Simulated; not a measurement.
# V_O-V_In (0) in a 80-atom cell of In2O3 (R-3c), part 2 of 2

One charge state (0) of a complex in In2O3 (R-3c), run in a cell of 80 host atoms with 1 O and 1 In taken out.

Plane-wave PAW DFT, r2SCAN; relaxation and single points of a defect supercell.

So far: The starting structure; Geometry, r2SCAN.

### 3. Levels and charges at this geometry

Level of this step: plane-wave PAW DFT, r2SCAN; single point of a neutral defect supercell on the structure relaxed with r2SCAN; PAW set soft_1.

Defect states can disperse in a cell of this size, so the energy is taken again at a 2×2×2 shifted mesh, on the relaxed structure. This run also reports how far each state near the gap is spread, and the spin density at the nuclei.

The sampling is now a 2×2×2 shifted mesh.

The input, q0_M1.point/input.yaml:

```yaml
crystal:
  checkpoint: "../q0_M1.relax.run"
  host: checkpoint
basis:
  ecutwfc: 500
  xc_grid: 2
hamiltonian:
  xc: r2scan
  pseudopotentials: { kind: paw, paw: { folder: soft_1 } }
kpoints:
  mp_grid: { grid: [2, 2, 2], shift: [0.5, 0.5, 0.5] }
magnetization:
  spin_polarized: true
  initial_magnetization: 1
  spin_locking: { lock_magnetization: hard }
scf:
  occupations: { method: fermi_dirac, width: 0.01 }
  max_iter: 100
output:
  forces: true
  eigenvalues: true
  charged_corrections:
    epsilon: [5.22, 5.22, 4.98]
    static_epsilon: [12.14, 12.14, 15.15]
    defect_position: [0.600914, 0.276766, 0.702619]
  eigenstates: { localisation: true }
  populations: true
  efg: {}
  band_densities: [{ bands: [v1, v1] }, { bands: [c1, c1] }]
  write_density: true
  write_potential: true
  volumetric_format: npy
checkpoint:
  read: "../q0_M1.relax.run"
  write: "../q0_M1.point.run"
  compress: false
  write_wavefunctions: false
  write_every: 100000
```

Command:

```bash
dft run input.yaml --threads 9 --pin off --max-ram 37683MiB --backend cuda --events-out ev --progress --plain --runs-dir out
```

Numbers of over 12 decimals in the logs are rounded to 6 here.

The log of the run:

```text
[...]
crystal.checkpoint: the structure is that of <dir>, a `relax` run, at its step 6: its result, under r2scan at a charge of 0 e; 78 atoms read, 0 with a starting moment; crystal.structure_sha256 for this input is
In: output.efg is read without spin–orbit coupling, which moves field gradients at and beside such atoms by some per cent and up to a factor of two; PAW files take it under magnetization.noncollinear and magnetization.spin_orbit
[...]
GPU FFT provider: cuFFT
GPU libraries: cuBLAS 13.8.2, cuFFT 12.4.0, cuSOLVER 12.3.4
Crystal: 78 atoms, lattice volume = 1020.616 Å³
Basis set: ecut = 500 eV, 25859 PW (Γ), exchange–correlation on 180×180×180 points (8 copies of the dense FFT grid, shifted against one another)
Bands: 421, of which v1, the nominal top of the filled ones, is band 343 counted from 1 (342 counted from 0)
Symmetry: 1 space group operations
[...]
k-points: 4 of 8 (time reversal used)
[...]
Stability of the state it starts from, as read at its close in the collinear treatment: not read, because the mixer in use, unlike msr1, does not test its closes by its own steps (another_mixer); its run was given moments
Starting moments: Σ|m| = 1 μB on 78 of 78 sites; this step starts from the density that it was given
[...]
GPU buffer pool allocated for 729000 grid points (all kernels)
[...]
SCF iter   1: F=—  HF=-200706.505683 eV  |F-HF|=—  |Δ(HF+E_count)|=         —  Δρ=1.50e-3 (↑4.04e-4 ↓1.50e-3)  dr2=3.55e-2  dr2_τ=5.46e-4  dr2_m=4.98e-3  M=1.000 μB ∫|m|=1.201 μB  β_m=1.20  ethr=5.02e-6  ⟨swp⟩=5.2  Hψ=20662  notcnv=0
[...]
spin=Collinear: Kerker preconditioning applied to the charge; magnetization (m = ρ↑ − ρ↓) channel mixes plain (no charge-response kernel on spin).
SCF iter   2: F=—  HF=-200706.510287 eV  |F-HF|=—  |Δ(HF+E_count)|=   4.60e-3  Δρ=3.68e-3 (↑5.17e-4 ↓3.68e-3)  dr2=2.74e-1  dr2_τ=2.59e-3  dr2_m=2.62e-2  M=1.000 μB ∫|m|=1.202 μB  β_m=1.20  ethr=5.02e-6  ⟨swp⟩=2.0  Hψ=6548  notcnv=0  κ⁻¹=1.0e0(r=1)
[...]
SCF iter  14: F=-200706.506826 eV  HF=-200706.506826 eV  |F-HF|=1.87e-8  |Δ(HF+E_count)|=   4.06e-8  Δρ=1.03e-6 (↑1.03e-6 ↓1.02e-6)  dr2=3.58e-8  dr2_τ=4.13e-10  dr2_m=2.73e-10  M=1.000 μB ∫|m|=1.191 μB  ethr=1.46e-11  ⟨swp⟩=10.5  Hψ=22034  notcnv=0
SCF 1 converged in 14 iterations: F = -200706.506826 eV  dr2 = 3.58e-8
[...]
this state was not tested for a lower state beside it, because the mixer in use, unlike msr1, does not test its closes by its own steps (another_mixer; see scf.mixing.algorithm and scf.lower_state_search)
SCF converged after 14 iterations
Magnetization: 1.0000 μB (343.0000 up, 342.0000 down)
Absolute magnetization: 1.1942 μB (∫|ρ↑−ρ↓|, with the PAW one-centre terms)
[...]
Per-site moments (μB) at R_I (Å): [(0.00020254, 0.868491), (9.841388684675415e-5, 0.843491), (-0.000135666, 0.876323), [... 75 left out ...]
Free energy (F): -200706.506826 eV
[...]
Internal energy: -200706.501391 eV  (E = F + TS)
E sigma→0 (E₀):  -200706.504108 eV
Entropy (-TS):   -0.005435 eV (-0.070 meV/atom)
Fermi energy:    8.525300 (↑ 9.211947, ↓ 8.525300) eV
[...]
--- Forces (eV/Å), atoms counted from 1 ---
  atom   1  In     0.00543713     0.02292158    -0.00615650
  atom   2  In    -0.01329847     0.00872902     0.00899989
  [... 3 atoms left out ...]
  atom   6  O     -0.01358673     0.00702254     0.00021194
  [... 4 atoms left out ...]
  atom  11  In    -0.00139941    -0.01077991     0.01581812
  atom  12  In    -0.00253037    -0.01260221    -0.00806143
  [... 5 atoms left out ...]
  atom  18  O      0.00830939     0.02487150    -0.00190378
  [... 31 atoms left out ...]
  atom  50  O      0.01442318    -0.02944071    -0.00433881
  [... 3 atoms left out ...]
  atom  54  O     -0.01338614    -0.01207493     0.00169171
  atom  55  O     -0.00828720    -0.01471209     0.00680595
  [... 1 atom left out ...]
  atom  57  O     -0.01969012    -0.00170572     0.00638121
  atom  58  O      0.01039897    -0.01298244     0.01739763
  [... 13 atoms left out ...]
  atom  72  In     0.00689754    -0.00456176    -0.01057694
  [... 6 atoms left out ...]
  max |Σ_I F_I| component: 3.87e-4 eV/Å
--- PAW observables at the nuclei: V_zz in 10²¹ V/m², potentials from the cell's mean, atoms counted from 1 ---
  [... 10 lines on atoms farther from the defect left out ...]
  atom   6  O  V_zz =    -4.322519   η = 0.3069   by run symmetry: allowed
            electrostatic potential = -626.622824 V   contact ρ = 2156.704502 e/Å³   contact ρ_s (e/Å³): all electrons -0.013972, valence -0.014846
  [... 8 lines on atoms farther from the defect left out ...]
  atom  11  In V_zz =   +12.730229   η = 0.5033   by run symmetry: allowed
[...]
atom  12  In V_zz =   +10.868863   η = 0.3829   by run symmetry: allowed
[...]
atom  18  O  V_zz =    -7.593016   η = 0.8181   by run symmetry: allowed
[...]
atom  50  O  V_zz =    -6.769410   η = 0.5251   by run symmetry: allowed
[...]
atom  54  O  V_zz =    -5.862296   η = 0.9831   by run symmetry: allowed
[...]
atom  55  O  V_zz =    -5.394129   η = 0.8736   by run symmetry: allowed
[...]
atom  57  O  V_zz =    -3.730304   η = 0.6444   by run symmetry: allowed
[...]
atom  58  O  V_zz =    -4.844700   η = 0.8405   by run symmetry: allowed
[...]
atom  72  In V_zz =   +16.527098   η = 0.2903   by run symmetry: allowed
[...]
--- Band table (eV; the first three rows and the last of 8) ---
[...]
[... further k-points left out ...]
--- Löwdin populations: 78 sites ---
  site symbol       q [e]    m [muB]
     0     In     11.7445    -0.0010
     1     In     11.7452    -0.0007
  [... 3 atoms left out ...]
     5      O      6.7743    -0.0007
  [... 4 atoms left out ...]
    10     In     11.7449    -0.0015
    11     In     11.7595    -0.0007
  [... 5 atoms left out ...]
    17      O      6.7800     0.0223
  [... 31 atoms left out ...]
    49      O      6.7922     0.0149
  [... 3 atoms left out ...]
    53      O      6.6494     0.4070
    54      O      6.6577     0.3839
  [... 1 atom left out ...]
    56      O      6.7750     0.0016
    57      O      6.7792     0.0036
  [... 13 atoms left out ...]
    71     In     11.7464    -0.0009
  [... 6 atoms left out ...]
  spilling = 0.003721 (of n_electrons = 685.000000)
--- Band densities, each state counted as filled ---
  window                                       electrons  max residual (eV)  cut levels
  bands: [v1, v1]                    1.000000 + 1.000000             1.6e-4           0
  bands: [c1, c1]                    1.000000 + 1.000000             4.9e-4           0
```

It took 32 s on 1 × NVIDIA H100 80GB HBM3 with 9 threads of AMD EPYC 7R13 (Zen 3), shared host; peak memory 3.3 GiB.

Under r2SCAN at a 2×2×2 shifted mesh the largest force component on this structure is 0.09 eV/Å.

States next to the filling edge at the first k-point, on the run's own zero (eigenstates.tsv). The participation number counts the atoms that a state is spread over, of 78; bands count from 0.

| spin | band | energy (eV) | occupation | participation | largest share on | share |
| --- | --- | --- | --- | --- | --- | --- |
| down | 336 | 8.086 | 1.00 | 23.1 | O54 | 0.10 |
| down | 337 | 8.111 | 1.00 | 16.4 | O50 | 0.19 |
| down | 338 | 8.143 | 1.00 | 16.1 | O77 | 0.16 |
| down | 339 | 8.241 | 1.00 | 5.9 | O18 | 0.32 |
| down | 340 | 8.277 | 1.00 | 6.7 | O77 | 0.33 |
| down | 341 | 8.402 | 1.00 | 6.7 | O55 | 0.24 |
| down | 342 | 8.652 | 0.00 | 4.1 | O55 | 0.34 |
| down | 343 | 10.183 | 0.00 | 65.0 | In72 | 0.05 |
| down | 344 | 11.780 | 0.00 | 27.8 | In72 | 0.14 |
| down | 345 | 12.490 | 0.00 | 33.2 | In72 | 0.13 |
| down | 346 | 12.998 | 0.00 | 26.8 | In72 | 0.09 |
| up | 337 | 8.016 | 1.00 | 33.3 | O47 | 0.07 |
| up | 338 | 8.063 | 1.00 | 16.2 | O50 | 0.16 |
| up | 339 | 8.097 | 1.00 | 15.1 | O50 | 0.16 |
| up | 340 | 8.120 | 1.00 | 13.7 | O77 | 0.17 |
| up | 341 | 8.211 | 1.00 | 6.4 | O18 | 0.28 |
| up | 342 | 8.251 | 1.00 | 3.9 | O77 | 0.49 |
| up | 343 | 10.166 | 0.00 | 65.4 | In72 | 0.05 |
| up | 344 | 11.774 | 0.00 | 27.9 | In72 | 0.14 |
| up | 345 | 12.470 | 0.00 | 33.5 | In72 | 0.13 |
| up | 346 | 12.987 | 0.00 | 26.9 | In72 | 0.10 |
| up | 347 | 13.393 | 0.00 | 54.0 | In24 | 0.05 |

Löwdin populations of the atoms near the centre, and their excess over far atoms of the same element, which can also hold differences between inequivalent host sites (the log counts sites from 0):

| atom | distance from the centre (Å) | electrons | excess |
| --- | --- | --- | --- |
| O18 | 2.53 | 6.780 | -0.004 |
| O50 | 2.57 | 6.792 | 0.008 |
| In11 | 2.68 | 11.745 | 0.004 |
| O54 | 2.77 | 6.649 | -0.135 |
| O55 | 2.77 | 6.658 | -0.126 |
| In72 | 2.97 | 11.746 | 0.005 |
| O6 | 3.04 | 6.774 | -0.010 |
| In12 | 3.22 | 11.760 | 0.018 |

The largest moments in the atoms' spheres: O54 0.35, O55 0.33, O5 0.07, O64 0.06, O18 0.02, O77 0.02 μB.

Contact couplings A = (2/3) μ0 ge μB gN μN ρs / (2S h), for each element's most abundant magnetic isotope:

| atom | isotope | distance from the centre (Å) | contact spin density (e/Å³) | A (MHz) |
| --- | --- | --- | --- | --- |
| In42 | 115In | 3.99 | -0.951 | -138.9 |
| In70 | 115In | 4.51 | -0.864 | -126.1 |
| In24 | 115In | 5.63 | -0.817 | -119.3 |
| In44 | 115In | 3.46 | -0.750 | -109.4 |
| In14 | 115In | 4.28 | -0.717 | -104.7 |
| In69 | 115In | 4.08 | -0.528 | -77.0 |
| In41 | 115In | 3.48 | -0.518 | -75.7 |
| O54 | 17O | 2.77 | 0.373 | -33.5 |
| O55 | 17O | 2.77 | 0.348 | -31.3 |
| In3 | 115In | 5.06 | -0.146 | -21.3 |

Spin density in the ac plane at fractional y = 0.277, through the centre, with atoms of In and O within 0.45 Å of it.

Ten even steps from '0' (0.00 e/Å³) to '9' (0.21 e/Å³), each cell a mean:
```
000000000000000000000000000000000
000000000000000000000000000000000
000000000000000000000000000000000
000000000000000000000000000000000
000000000000000000000000000000000
000000000000000000000000000000000
000000000000000000000000000000000
000000000000000000000000000000000
000000000000000000000000000000000
000000000000000000000000000000000
000000000000000000000000002320000
000000000000000000001000001332100
000111000000000000001000000008930
000000000000000000000000000002531
000000000000000000000000000000010
000000000000000000000000000000000
000000000000000000000000000000000
000000000000000000000000000000000
000000000000000000000000000000000
000000000000000000000000000000000
000000000000000000000000000000000
000000000000000000000000000000000
000000000000000000000000000000000
000000000000000000000000000000000
```
Columns run along a (11.6 Å), rows up along c (11.6 Å). Atoms in or near the plane, at fractional coordinates: In at (0.32, 0.33), O at (0.38, 0.02), O at (0.13, 0.48), In at (0.31, 0.83), O at (0.12, 0.98), In at (0.81, 0.33), O at (0.87, 0.02), O at (0.62, 0.47), In at (0.82, 0.82), O at (0.89, 0.51), O at (0.62, 0.97).

Valence density in the ac plane at fractional y = 0.277, through the centre, with atoms of In and O within 0.45 Å of it. It is the smooth field of the valence electrons, not physical close to the nuclei.

Ten steps, logarithmic in the rise over the least value, from '0' (0.0 e/Å³) to '9' (7.2 e/Å³), each cell a mean:
```
246998532346775323589974223577532
123677644544554322358875444445432
111234446887532211123554467764321
221111235899852100001122358997422
333210012589863100000000136898532
344421001246653100000000012466432
234432100012332100000000000123322
123444211001111100000000000011111
112344322111100000000000000000011
123333333333211111211000012221111
245553223466532123454210124554321
247986422367764224688742124688632
236898632346764323589974223578753
223578644554444222357875455545543
111234445787532211124554478864332
221111224799853222111122368996322
333210012478874223321101136887422
344321000134553233442100012455422
234432100011222223444321000122222
123444210000111112344432100011111
112344321111111111134543211110011
223333332333211111223333333321111
346653223456532123454322245664311
358986322468864223688642235787532
```
Columns run along a (11.6 Å), rows up along c (11.6 Å). Atoms in or near the plane, at fractional coordinates: In at (0.32, 0.33), O at (0.38, 0.02), O at (0.13, 0.48), In at (0.31, 0.83), O at (0.12, 0.98), In at (0.81, 0.33), O at (0.87, 0.02), O at (0.62, 0.47), In at (0.82, 0.82), O at (0.89, 0.51), O at (0.62, 0.97).

Electrostatic potential energy in the ac plane at fractional y = 0.277, through the centre, with atoms of In and O within 0.45 Å of it. With pseudopotentials it is smooth inside the atoms' cores, unlike the true potential.

Values in eV, 13 rows by 16 columns, each cell a mean:
```
 10  -7 -20   5   2   0  -3  10  10 -10 -22   5   5   1   1  11
 13  13  11   5 -21 -20   1  12  13  13   8   8 -15 -20   0  12
 12  13  14  11  -5 -22 -15   8  13  14  14  13   0 -21 -17   7
 10   6   8  12  12   7   4  10  13  14  15  15  13   8   4   9
 12   5  -6   5  13  14  13  14  15  15  15  15  15  15  13  13
 13   6   6   6  11   5  11  12  13  11  15  15  15   9  11  12
 10 -17 -17   9  10  -6  -4  10   9 -19 -10  11  11  -6 -14   9
 12   9  -5   4 -10  -8   7  12  12   6  -8   3 -13  -8   3  11
 13  14  14  11 -10 -26 -14  10  13  14  14  10 -13 -26 -11  11
 11  10  12  13  10  -3  -7   7  11  10  12  13   9  -4  -4   9
 11   2  -1   9  13  13  12  12  11   2  -1   9  13  13  12  12
 13   8  -2   4  12  13  13  13  13   8  -2   4  12  13  13  13
  9 -12   0  10  10  -9   2  10  10  -5   4  10  10 -12   3  11
```
Columns run along a (11.6 Å; values clipped at the 3rd and 97th percentile), rows up along c (11.6 Å). Atoms in or near the plane, at fractional coordinates: In at (0.32, 0.33), O at (0.38, 0.02), O at (0.13, 0.48), In at (0.31, 0.83), O at (0.12, 0.98), In at (0.81, 0.33), O at (0.87, 0.02), O at (0.62, 0.47), In at (0.82, 0.82), O at (0.89, 0.51), O at (0.62, 0.97).

From the caveats of place-levels on the r2SCAN run of this state at a 2×2×2 shifted mesh, each cut to its opening words:

- charge 0 (1 μB): the far atoms show a dipole or second moment of the defect's charge, for which the correction takes or leaves out 0.204 eV: further moments aren't read, and [...]
- charge 0 (1 μB): its displacements don't fall off away from the defect: farther atoms stand 0.047 Å off the host's places
- charge 0 (1 μB): flagged: stability check not made

### 4. Outcome

```yaml
charge: 0
total_moment: 1.00 μB, locked in the input
energy_gained_in_the_first_finished_relaxation_of_this_state_as_set_up: 3.24 eV, from the randomly displaced start
largest_displacement_from_the_ideal_sites: 0.23 Å
atoms_nearest_to_the_centre: O 2.53, O 2.57, In 2.68, O 2.77, O 2.77, In 2.97 Å
states_at_the_filling_edge: filled in part
largest_moment_in_an_atom_s_sphere: 0.35 μB on O54; 1 other comes within a tenth of that
```

At charge 0 the cell relaxes by 3.24 eV from its start (a figure that depends in part on that start) in its first finished relaxation; after the last one (r2SCAN) atoms stand up to 0.23 Å from the ideal sites. place-levels (r2SCAN) holds charge 0 at 1 μB, and puts (+1/0) at 0.43 eV and (0/−1) at 0.69 eV above the valence top, with a gap of 1.80 eV. The energy fell by 3.236 eV from the randomly displaced start; against the sites as typed, In53 ends farthest off, by 0.23 Å. Under r2SCAN at a 2×2×2 shifted mesh, some levels at the filling edge are filled in part, under a smearing of 0.01 eV. What this leaves open: r2SCAN makes the gap too small and tends to spread out bound carriers; spin–orbit coupling, which can matter with heavy atoms, is left out.

[Logs are printed without paths, hosts, clocks, repeated set-up lines and the standing remarks that a program may print on its own settings, such as how far it seeks lower states.]

[Hosts, paths, dates, database ids (printed as entryN), source tags and the programs' standing remarks are cut or masked in the printed files.]

[A defect's name tells the site on which it was built; relaxed atoms can leave that site.]

[For some hosts the program warned that the k-mesh of the response run may be too coarse for force constants and the static dielectric constant; such warnings are not shown here.]
